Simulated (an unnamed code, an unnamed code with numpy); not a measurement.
# AcBr3: photoexcited carriers and the lattice

Aim: how do the phonons, stress and gap of AcBr3 respond when electrons are lifted over the gap?

Main program and level: unnamed code; DFT PBEsol, scalar-relativistic, plane waves, PAW.

Report form: the programs' logs are mostly left out.

The database entry behind the starting cell is an old determination (1948), so it need not match the best structure at ambient conditions.

### Step 1. Set-up

It takes space group P6_3/m (No. 176, hexagonal). Conventional cell: a = 8.070 Å, b = 8.070 Å, c = 4.690 Å, α = 90.00°, β = 90.00°, γ = 120.00°. Nearest to Ac lie 9 Br at 3.20 to 3.22 Å. Nearest to Br lie 3 Ac at 3.20 to 3.22 Å. Farther neighbours and most contacts between anions are not listed.

### Step 2. Run at the given cell

The cell keeps its given size, so that the results do not carry the functional's error in volume. The ions relax in it.

File input.yaml:

```yaml
crystal:
  lattice:
    - [8.07, 0.0, 0.0]
    - [-4.035, 6.988825, 0.0]
    - [0.0, 0.0, 4.69]
  atoms:
    - { symbol: Ac, position: [0.333333, 0.666667, 0.25] }
    - { symbol: Ac, position: [0.666667, 0.333333, 0.75] }
    - { symbol: Br, position: [0.375, 0.292, 0.25] }
    - { symbol: Br, position: [0.083, 0.375, 0.75] }
    - { symbol: Br, position: [0.708, 0.083, 0.25] }
    - { symbol: Br, position: [0.625, 0.708, 0.75] }
    - { symbol: Br, position: [0.917, 0.625, 0.25] }
    - { symbol: Br, position: [0.292, 0.917, 0.75] }
kpoints:
  mp_grid: { grid: [3, 3, 6] }
hamiltonian:
  xc: pbesol
scf:
  occupations: { method: gaussian, width: 0.02 }
output:
  forces: true
  stress: true
  eigenvalues: true
  populations: true
  write_density: true
  write_potential: true
  elf: true
  volumetric_format: npy
relax:
  adjacent_minimum: "off"
  f_tol: 0.001
  max_steps: 60
```

On the command line:

```sh
> dft run input.yaml --threads 4 --pin off --max-ram 9216MiB --backend cpu --events-out ev --progress --plain --runs-dir out
```

Run time: 24 s. Hardware: 4 threads of Arm Neoverse V2, shared host; peak memory 1.4 GiB; 93 s of CPU time.

Relaxation path:

```tsv
step	energy less that of the first step (eV)	largest force component (eV/Å)
1	0.0000	0.3205
2	-0.0831	0.0452
3	-0.0846	0.0012
4	-0.0846	0.0011
5	-0.0846	0.0000
```

The run keeps the 12 symmetry operations that it works with, so distortions that break them were not tested.

The atoms that moved most (Å):

```tsv
atom	dx	dy	dz	length
Br7	0.026	-0.083	0.000	0.087
Br5	-0.084	0.019	0.000	0.087
Br3	0.059	0.063	0.000	0.087
Br4	-0.026	0.083	0.000	0.087
Br8	0.084	-0.019	0.000	0.087
Br6	-0.059	-0.063	0.000	0.087
```

This step gave:

```
free energy                         : -48152.4301 eV
pressure                            : -0.4151 GPa
energy per atom                     : -6019.0538 eV
volume per atom                     : 33.06 Å³/atom
VBM k                               : 0, 0, 0
CBM k                               : 0, 0, 0
gap on the ground-state mesh        : 4.021 eV
direct gap on the ground-state mesh : 4.021 eV
```

Electrostatic potential energy in the ab plane at fractional z = 0.250, with atoms of Ac and Br within 0.2 Å of it. With pseudopotentials it is smooth inside the atoms' cores, unlike the true potential.

Ten even steps from '0' (-72 eV) to '9' (12 eV), each cell a mean:
```
99999999999998778999999
99999999999999999999999
99999999988999999999999
99999998877889999999999
99999987545789999999999
89999852003689999999988
58998612802789999999743
48987329805899999997200
58986214137899999983000
89986301478999999972003
99987656789999999973247
99988888899999999987789
99999999988899999999999
99999999754689999999999
99999997201489999999999
99999983001589999999999
99999961003799999999999
99999962137999999889999
99999986689999985458999
99999999999999730038999
99999999999998400048999
99999999999997200279999
99999999999997313799999
```
Columns run along a (8.1 Å; values clipped at the 3rd and 97th percentile), rows up along b (8.1 Å). Atoms in or near the plane, at fractional coordinates: Ac at (0.33, 0.67), Br at (0.39, 0.30), Br at (0.70, 0.09), Br at (0.91, 0.61).

Valence density in the ab plane at fractional z = 0.250, with atoms of Ac and Br within 0.2 Å of it. It is the smooth field of the valence electrons, not physical close to the nuclei.

Ten steps, logarithmic in the rise over the least value, from '0' (0 e/Å³) to '9' (17 e/Å³), each cell a mean:
```
00000000001123443210000
00000000111122221100000
00000001111111111000000
11100011232211100000001
21111123454311000000112
32211246775311000001233
43212468885310000012344
43212589985210000023434
43223688853110000134323
32123566531100001234334
21113444221111011234443
11112222122211111233332
00011111233321111222211
00000112344432111111110
00000123434432101111100
00001134324431101111100
00001244334321111221110
00001244443211122332110
00001234332111234443210
00001222211112343443210
00001111110113432343100
00000000000123433432100
00000000000123444321000
```
Columns run along a (8.1 Å), rows up along b (8.1 Å). Atoms in or near the plane, at fractional coordinates: Ac at (0.33, 0.67), Br at (0.39, 0.30), Br at (0.70, 0.09), Br at (0.91, 0.61).

ELF in the ab plane at fractional z = 0.250, with atoms of Ac and Br within 0.2 Å of it. It is the smooth field of the valence electrons, not physical close to the nuclei.

Ten even steps from '0' (0.00) to '9' (0.90), each cell a mean:
```
00000000001589999863000
00000000001368887520000
32100000011234543100012
65310002455311110000146
88620147777620000002688
99731476457730000026999
99722762027620000159988
89625730047510000489622
99427620376200001697102
97237766762000003795017
83126777522332004897689
41014543246774113799997
10001113699986213688764
00000148998997201344310
00000489623896200110000
00002797103885101122100
00015895016962124666420
00027997579731378998741
00047999997313798899851
00147899862027962289851
00136776410169810299840
00012321000389601699620
00000000001589757997300
```
Columns run along a (8.1 Å), rows up along b (8.1 Å). Atoms in or near the plane, at fractional coordinates: Ac at (0.33, 0.67), Br at (0.39, 0.30), Br at (0.70, 0.09), Br at (0.91, 0.61).

### Step 3. Self-consistent run, excited electrons 0 e/cell

A self-consistent run at this geometry gives its density, potential and energy.

File input.yaml:

```yaml
crystal:
  lattice:
    - [8.0699999951, 0.0, 0.0]
    - [-4.0349999975, 6.9888250043, 0.0]
    - [0.0, 0.0, 4.69]
  atoms:
    - { symbol: Ac, position: [0.3333333333, 0.6666666667, 0.25] }
    - { symbol: Ac, position: [0.6666666667, 0.3333333333, 0.75] }
    - { symbol: Br, position: [0.386837846, 0.3010796693, 0.25] }
    - { symbol: Br, position: [0.0857581767, 0.386837846, 0.75] }
    - { symbol: Br, position: [0.6989203307, 0.0857581767, 0.25] }
    - { symbol: Br, position: [0.613162154, 0.6989203307, 0.75] }
    - { symbol: Br, position: [0.9142418233, 0.613162154, 0.25] }
    - { symbol: Br, position: [0.3010796693, 0.9142418233, 0.75] }
kpoints:
  mp_grid: { grid: [6, 6, 8] }
hamiltonian:
  xc: pbesol
scf:
  occupations: { method: fermi_dirac, width: 0.026 }
  n_extra_bands: 14
output:
  forces: true
  stress: true
  eigenvalues: true
  populations: true
```

It took 26 s on 4 threads; peak memory 1.7 GiB.

At this level the gap is 4.02 eV on the k-mesh of the self-consistent run, which can miss the band edges.

### Step 4. Phonons

Small displacements give forces, and their differences give the force constants; the supercell sets the range that they can have.

Edit input.yaml of step 3 so:

```diff
@@ -22,5 +22,5 @@
 output:
-  forces: true
-  stress: true
   eigenvalues: true
-  populations: true
+phonons:
+  method: fd
+  supercell: [1, 1, 1]
```

The job ended after 5.4 min (4 threads; peak memory 3.2 GiB; 21 min of CPU time).

This step gave:

```
point group : 6/m
```

### Step 5. Self-consistent run, excited carriers

Edit input.yaml of step 4 so:

```diff
@@ -19,8 +19,8 @@
 scf:
-  occupations: { method: fermi_dirac, width: 0.026 }
+  occupations: { method: fermi_dirac, width: 0.026, conduction_electrons: 0.08 }
   n_extra_bands: 14
 output:
+  forces: true
+  stress: true
   eigenvalues: true
-phonons:
-  method: fd
-  supercell: [1, 1, 1]
+  populations: true
```

Wall time 25 s (4 threads); peak memory 1.7 GiB.

### Step 6. Self-consistent run, excited carriers

Edit input.yaml of step 5 so:

```diff
@@ -19,3 +19,3 @@
 scf:
-  occupations: { method: fermi_dirac, width: 0.026, conduction_electrons: 0.08 }
+  occupations: { method: fermi_dirac, width: 0.026, conduction_electrons: 0.32 }
   n_extra_bands: 14
```

The job ended after 27 s (4 threads; peak memory 1.7 GiB; 1.7 min of CPU time).

### Step 7. The series

This step: DFT PBEsol, scalar-relativistic, plane waves, PAW (unnamed code with numpy post-processing).

At the cell of the ground state; adiabatic phonons, no LO-TO term. Series, by row:

```tsv
x electrons a cell held in the conduction bands (e/cell)	carriers (cm^-3)	pressure change (GPa)	gap between the band sets (eV)	Fermi level - valence top (eV)	largest force component (eV/Å)	highest Γ mode (cm⁻¹)	lowest optical Γ mode (cm⁻¹)	lowest mode off Γ (cm⁻¹)
0	0	0	4.021	-	1.00e-4	148.2	56.6	-
0.08	3.02e20	-0.007	4.038	-	0.0196	-	-	-
0.32	1.21e21	0.018	4.095	-	0.0603	-	-	-
```

### Step 8. Phonons

A run of this session that gave no result, listed at the end.

This step: DFT PBEsol, scalar-relativistic, plane waves, PAW (unnamed code).

Edit input.yaml of step 6 so:

```diff
@@ -19,8 +19,8 @@
 scf:
-  occupations: { method: fermi_dirac, width: 0.026, conduction_electrons: 0.32 }
+  occupations: { method: fermi_dirac, width: 0.026, conduction_electrons: 0.08 }
   n_extra_bands: 14
 output:
-  forces: true
-  stress: true
   eigenvalues: true
-  populations: true
+phonons:
+  method: fd
+  supercell: [1, 1, 1]
```

Elapsed: 5.9 min, on 4 threads; peak memory 3.2 GiB.

The run was cut off at the time limit after its SCF cycle had converged; no result of it is taken.

The program's message: “Warning: RAYON_NUM_THREADS=4 ignored (pool sized by the plan → 4); use --threads N”

### Step 9. Phonons

Edit input.yaml of step 8 so:

```diff
@@ -19,3 +19,3 @@
 scf:
-  occupations: { method: fermi_dirac, width: 0.026, conduction_electrons: 0.08 }
+  occupations: { method: fermi_dirac, width: 0.026, conduction_electrons: 0.32 }
   n_extra_bands: 14
```

Wall time 6.1 min (4 threads); peak memory 3.2 GiB.

The run was cut off at the time limit after its SCF cycle had converged; no result of it is taken.

The program's message: “Warning: RAYON_NUM_THREADS=4 ignored (pool sized by the plan → 4); use --threads N”

### Step 10. Results

| Item | Value |
| --- | --- |
| x electrons a cell held in the conduction bands (e/cell), first and last | 0 and 0.32 |
| carriers (cm^-3), first and last | 0 and 1.21e21 |
| pressure change (GPa), first and last | 0 and 0.018 |
| gap between the band sets (eV), first and last | 4.021 and 4.095 |
| largest force component (eV/Å), first and last | 1.00e-4 and 0.0603 |

Frequencies are ranked by size, not followed by pattern, so where modes cross a single mode can soften far more than these figures show. Members whose phonon run failed have blanks; those runs are listed at the end. In the members of the series only the zone centre was solved for the phonons. The ions stay at their ground-state places. The gap column is the Kohn–Sham value and leaves out the change in screened exchange among the carriers. Electrons and holes keep separate Fermi levels, as after a light pulse and before recombination. Spin–orbit coupling is left out, which can shift and split bands of the heavier elements.

[Launcher and loader lines and one remark on files are left out of these logs.]

[Logs are printed without paths, hosts, clocks, repeated set-up lines and the standing remarks that a program may print on its own settings, such as how far it seeks lower states.]

[Hosts, paths, dates, database ids (printed as entryN), source tags and the programs' standing remarks are cut or masked in the printed files.]
